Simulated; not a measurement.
# A T-MoS2 monolayer in a cell of 3 units: does it distort?, part 2 of 5

Aim: test whether a periodic distortion survives relaxation in a T-MoS2 monolayer in a cell of 3 units, and see what it does to the bands.

DFT, PBEsol, plane-wave PAW, default files, scalar-relativistic (the session's first sound run).

So far. Step 2 (The plain sheet): At the Fermi level the DOS is 1.18 states/eV a cell, and on the broadened curves S 3p holds 51 % of the total there.

## Step 3: Relaxation

System of this step: MoS2. The cell holds 9 atoms: 6 S and 3 Mo. Cell: a = 5.492 Å, b = 5.492 Å, c = 18.057 Å, α = 90.0°, β = 90.0°, γ = 120.0°. It derives from MoS2. How the cell was made: rattled sheet; phase: T; cells: 3; start displacement (Å): 0.12. Regions: L1, 3 atoms (3 S); L2, 3 atoms (3 Mo); L3, 3 atoms (3 S). Vacuum lies along c.

Random displacements break the small cell's symmetry, so a distortion can grow if it lowers the energy.

input.yaml

```yaml
crystal:
  lattice:
    - [4.7565, 2.746166555, 0.0]
    - [-4.7565, 2.746166555, 0.0]
    - [0.0, 0.0, 18.0574983333]
  atoms:
    - { symbol: S, position: [0.00636581, 0.66669715, 0.58313137] }
    - { symbol: S, position: [0.68606787, 0.0097455, 0.58290553] }
    - { symbol: S, position: [0.33052091, 0.34233602, 0.57823924] }
    - { symbol: Mo, position: [0.30108249, 0.98044092, 0.50546752] }
    - { symbol: Mo, position: [-0.00633498, 0.32291034, 0.50539792] }
    - { symbol: Mo, position: [0.69846333, 0.69916432, 0.50320284] }
    - { symbol: S, position: [0.31529515, 0.64589186, 0.42442348] }
    - { symbol: S, position: [0.6610665, 0.32911692, 0.41848318] }
    - { symbol: S, position: [0.01628361, 0.02373452, 0.41379568] }
kpoints:
  mp_grid: { grid: [12, 12, 1] }
scf:
  occupations: { method: fermi_dirac, width: 0.02 }
  n_extra_bands: 9
hamiltonian:
  xc: pbesol
  pseudopotentials: { kind: paw }
output:
  forces: true
  write_potential: true
  volumetric_format: []
relax:
  f_tol: 0.015
  max_steps: 90
```

Started as:

```bash
dft run input.yaml --threads 4 --pin off --max-ram 12288MiB --backend cpu --events-out ev --progress --plain --runs-dir out
```

Numbers of over 12 decimals in the logs are rounded to 6 here.

What it wrote:

```text
[...]
Crystal: 9 atoms, lattice volume = 471.739 Å³
Basis set: ecut = 420 eV, 9187 PW (Γ), exchange–correlation on 80×80×250 points (8 copies of the dense FFT grid, shifted against one another)
Bands: 48, of which v1, the nominal top of the filled ones, is band 39 counted from 1 (38 counted from 0)
Symmetry: 1 space group operations
[...]
k-points: 74 of 144 (time reversal used)
[...]
SCF iter   1: F=—  HF=-20006.906098 eV  |F-HF|=—  |Δ(HF+E_count)|=         —  Δρ=5.65e-3  dr2=1.50e-1  ethr=1.77e-3  ⟨swp⟩=9.8  Hψ=19165  notcnv=0  defer=1
[...]
SCF iter   7: F=-20006.879712 eV  HF=-20006.879711 eV  |F-HF|=8.05e-7  |Δ(HF+E_count)|=   3.62e-6  Δρ=1.09e-5  dr2=4.01e-7  ethr=7.21e-9  ⟨swp⟩=12.9  Hψ=32134  notcnv=0
SCF 1 converged in 7 iterations: F = -20006.879712 eV  dr2 = 4.01e-7
[...]
relax step   1: F+E_penalty+E_count = -20006.87971183 eV  Δ(F+E_penalty+E_count) = +0.000e0 eV  max|allowed force component| = 3.892e0 eV/Å  Δτ_max = 0.0000 Å  (7 SCF iters, dr2 threshold 5.63e-6 eV, accepted)
[...]
iter 1 solved again at ethr=9.98e-4 eV; its pass at ethr=3.10e-3 eV (dr2=7.79e-1 eV) is discarded
[...]
SCF iter   8: F=-20008.181663 eV  HF=-20008.181671 eV  |F-HF|=8.01e-6  |Δ(HF+E_count)|=   4.24e-6  Δρ=4.00e-5  dr2=1.70e-5  ethr=8.47e-8  ⟨swp⟩=13.1  Hψ=37200  notcnv=0
SCF 2 converged in 8 iterations: F = -20008.181663 eV  dr2 = 1.70e-5
  Residual-converged pass: ⟨swp⟩=1.0  Hψ=3850  notcnv=0  max |occ|·‖R‖ = 7.1e-9 eV (tolerance 1.0e-8 eV)  dr2=1.70e-5  dr2_onsite=2.28e-7  max |Δocc| = 1.0e-14
[...]
relax step   2: F+E_penalty+E_count = -20008.18166291 eV  Δ(F+E_penalty+E_count) = -1.302e0 eV  max|allowed force component| = 5.253e-1 eV/Å  Δτ_max = 0.1890 Å  (8 SCF iters, dr2 threshold 1.00e-4 eV, accepted)
[...]
SCF iter   8: F=-20008.372763 eV  HF=-20008.372764 eV  |F-HF|=1.24e-6  |Δ(HF+E_count)|=   3.81e-6  Δρ=3.20e-5  dr2=4.92e-6  ethr=2.21e-8  ⟨swp⟩=11.0  Hψ=32913  notcnv=0
SCF 3 converged in 8 iterations: F = -20008.372763 eV  dr2 = 4.92e-6
[...]
relax step   3: F+E_penalty+E_count = -20008.37276311 eV  Δ(F+E_penalty+E_count) = -1.911e-1 eV  max|allowed force component| = 1.084e0 eV/Å  Δτ_max = 0.2000 Å  (8 SCF iters, dr2 threshold 1.72e-5 eV, accepted)
[...]
relax step   4: F+E_penalty+E_count = -20008.22683336 eV  Δ(F+E_penalty+E_count) = +1.459e-1 eV  max|allowed force component| = 3.294e0 eV/Å  Δτ_max = 0.1961 Å  (7 SCF iters, dr2 threshold 7.35e-5 eV, rejected (line search))
[...]
relax step   5: F+E_penalty+E_count = -20008.52977234 eV  Δ(F+E_penalty+E_count) = -1.570e-1 eV  max|allowed force component| = 9.022e-1 eV/Å  Δτ_max = 0.0964 Å  (11 SCF iters, accepted)
[...]
relax step   6: F+E_penalty+E_count = -20008.63939079 eV  Δ(F+E_penalty+E_count) = -1.096e-1 eV  max|allowed force component| = 1.257e-1 eV/Å  Δτ_max = 0.0690 Å  (6 SCF iters, dr2 threshold 1.00e-4 eV, accepted)
[...]
relax step   7: F+E_penalty+E_count = -20008.64189769 eV  Δ(F+E_penalty+E_count) = -2.507e-3 eV  max|allowed force component| = 1.534e-2 eV/Å  Δτ_max = 0.0130 Å  (6 SCF iters, dr2 threshold 9.87e-7 eV, accepted)
SCF iter   1: F=—  HF=-20008.641963 eV  |F-HF|=—  |Δ(HF+E_count)|=         —  Δρ=8.19e-5  dr2=3.46e-5  ethr=2.24e-7  ⟨swp⟩=3.6  Hψ=9530  notcnv=0  defer=146
[...]
SCF iter   5: F=-20008.641918 eV  HF=-20008.641918 eV  |F-HF|=4.75e-8  |Δ(HF+E_count)|=   2.83e-7  Δρ=4.98e-6  dr2=9.57e-8  ethr=1.28e-10  ⟨swp⟩=10.5  Hψ=31196  notcnv=0
SCF 8 converged in 5 iterations: F = -20008.641918 eV  dr2 = 9.57e-8
relax step   8: F+E_penalty+E_count = -20008.64191761 eV  Δ(F+E_penalty+E_count) = -1.992e-5 eV  max|allowed force component| = 1.127e-2 eV/Å  Δτ_max = 0.0023 Å  (5 SCF iters, accepted)
NSCF: frozen V_eff on 74 k-points
the band table was solved once a step of the walk had ended and its energy, with any forces and stress, was formed, with the checks that follow a solve (19233 applications of the Hamiltonian). They found nothing against the state; the energy, forces and stress were not computed again (output.eigenvalues in the input reference)
SCF converged after 5 iterations
Free energy (F): -20008.641918 eV
[...]
Internal energy: -20008.641918 eV  (E = F + TS)
E sigma→0 (E₀):  -20008.641918 eV
Fermi energy:    0.061555 eV
[...]
--- Forces (eV/Å), atoms counted from 1 ---
  atom   1  S     -0.00417278     0.00065974     0.01126869
  atom   2  S      0.00150829     0.00301604    -0.00020847
  atom   3  S     -0.00402390     0.00817443     0.00724591
  atom   4  Mo     0.00067835    -0.00595761    -0.00485639
  atom   5  Mo     0.00262074    -0.00162900    -0.00369588
  atom   6  Mo     0.00170393    -0.00252853     0.00072819
  atom   7  S      0.00173537    -0.00115406    -0.00712882
  atom   8  S     -0.00055916     0.00191479     0.00128187
  atom   9  S      0.00046568    -0.00245983    -0.00461525
  max |Σ_I F_I| component: 4.35e-5 eV/Å
--- Band table (eV; the first three rows and the last of 74) ---
  k-point 0: bands = [... 35 lower, -0.7643, -0.7637, -0.3255, -0.3231, 0.4819, 0.9485, 0.9502, 1.4347, ... 5 higher]
  k-point 1: bands = [... 35 lower, -0.8538, -0.8069, -0.4076, -0.3643, 0.4780, 0.9699, 1.0202, 1.4672, ... 5 higher]
  k-point 2: bands = [... 35 lower, -1.0167, -0.8623, -0.6097, -0.3917, 0.4968, 1.0359, 1.1520, 1.5710, ... 5 higher]
  k-point 73: bands = [... 35 lower, -1.4174, -1.1030, -0.9650, -0.7248, 0.8512, 1.2805, 1.3756, 1.8052, ... 5 higher]
--- Relaxed structure (8 steps of the walk, 7 accepted, 0 SCFs on fresh bases) ---
  F+E_penalty+E_count = -20008.64191761 eV   max|allowed force component| = 1.127e-2 eV/Å
  atoms:
    - { symbol: S, position: [-0.017781, 0.650067, 0.587593] }
    - { symbol: S, position: [0.667583, 0.020875, 0.587651] }
    - { symbol: S, position: [0.352970, 0.335398, 0.587615] }
    - { symbol: Mo, position: [0.282165, 0.950099, 0.500250] }
    - { symbol: Mo, position: [0.053175, 0.335602, 0.500250] }
    - { symbol: Mo, position: [0.667684, 0.721140, 0.500239] }
    - { symbol: S, position: [0.334333, 0.668956, 0.408863] }
    - { symbol: S, position: [0.667648, 0.335584, 0.433733] }
    - { symbol: S, position: [0.00103355, 0.00231712, 0.408853] }
```

Wall time 4.6 min (4 threads of Arm Neoverse V2, shared host); peak memory 1.7 GiB.

The steps of the relaxation:

| step | energy less that of the first step (eV) | largest force component (eV/Å) |
| --- | --- | --- |
| 1 | 0.0000 | 3.8915 |
| 2 | -1.3020 | 0.5253 |
| 3 | -1.4931 | 1.0843 |
| 4 | -1.3471 | 3.2939 |
| 5 | -1.6501 | 0.9022 |
| 6 | -1.7597 | 0.1257 |
| 7 | -1.7622 | 0.0153 |
| 8 | -1.7622 | 0.0113 |

Relaxation step 4 was tried and not accepted.

The atoms that moved most (Å):

| atom | dx | dy | dz | length |
| --- | --- | --- | --- | --- |
| Mo5 | 0.223 | 0.198 | -0.093 | 0.312 |
| S7 | -0.019 | 0.116 | -0.281 | 0.304 |
| S8 | 0.001 | 0.036 | 0.275 | 0.278 |
| Mo6 | -0.251 | -0.024 | -0.054 | 0.258 |
| S3 | 0.140 | 0.043 | 0.169 | 0.224 |
| Mo4 | 0.054 | -0.135 | -0.094 | 0.174 |
| S2 | -0.141 | -0.020 | 0.086 | 0.166 |
| S1 | -0.036 | -0.112 | 0.081 | 0.143 |

The relaxed structure:

```cif
data_structure
_symmetry_space_group_name_H-M 'P 1'
_symmetry_Int_Tables_number 1
_cell_length_a 5.4923
_cell_length_b 5.4923
_cell_length_c 18.0575
_cell_angle_alpha 90.000
_cell_angle_beta 90.000
_cell_angle_gamma 120.000
_cell_volume 471.74
loop_
_atom_site_label
_atom_site_type_symbol
_atom_site_fract_x
_atom_site_fract_y
_atom_site_fract_z
_atom_site_occupancy
S1 S 0.98222 0.65007 0.58759 1
S2 S 0.66758 0.02088 0.58765 1
S3 S 0.35297 0.33540 0.58762 1
Mo4 Mo 0.28217 0.95010 0.50025 1
Mo5 Mo 0.05317 0.33560 0.50025 1
Mo6 Mo 0.66768 0.72114 0.50024 1
S7 S 0.33433 0.66896 0.40886 1
S8 S 0.66765 0.33558 0.43373 1
S9 S 0.00103 0.00232 0.40885 1
```

Numbers from this step:

```yaml
free_energy: -20008.6419 eV
fermi_energy: 0.06155 eV
symmetry_operations: 1
gap_on_the_k_mesh: 0.8011 eV
ionisation_potential_upper_face: 5.806 eV
upper_vacuum_level_less_the_lowest_empty_level_kohn_sham_affinity: 5.005 eV
ionisation_potential_lower_face: 5.806 eV
```

The relaxation ends 196 meV an atom lower, with a largest force component of 0.011 eV/Å.

[end of part 2 of 5]

[Logs are printed without paths, hosts, clocks, repeated set-up lines and the standing remarks that a program may print on its own settings, such as how far it seeks lower states.]

[Hosts, paths, dates, database ids (printed as entryN), source tags and the programs' standing remarks are cut or masked in the printed files.]

[Maps of the electrostatic potential energy from the program leave out the sawtooth potential of an applied field or a dipole correction, so their vacuum need not be flat; work functions include it.]
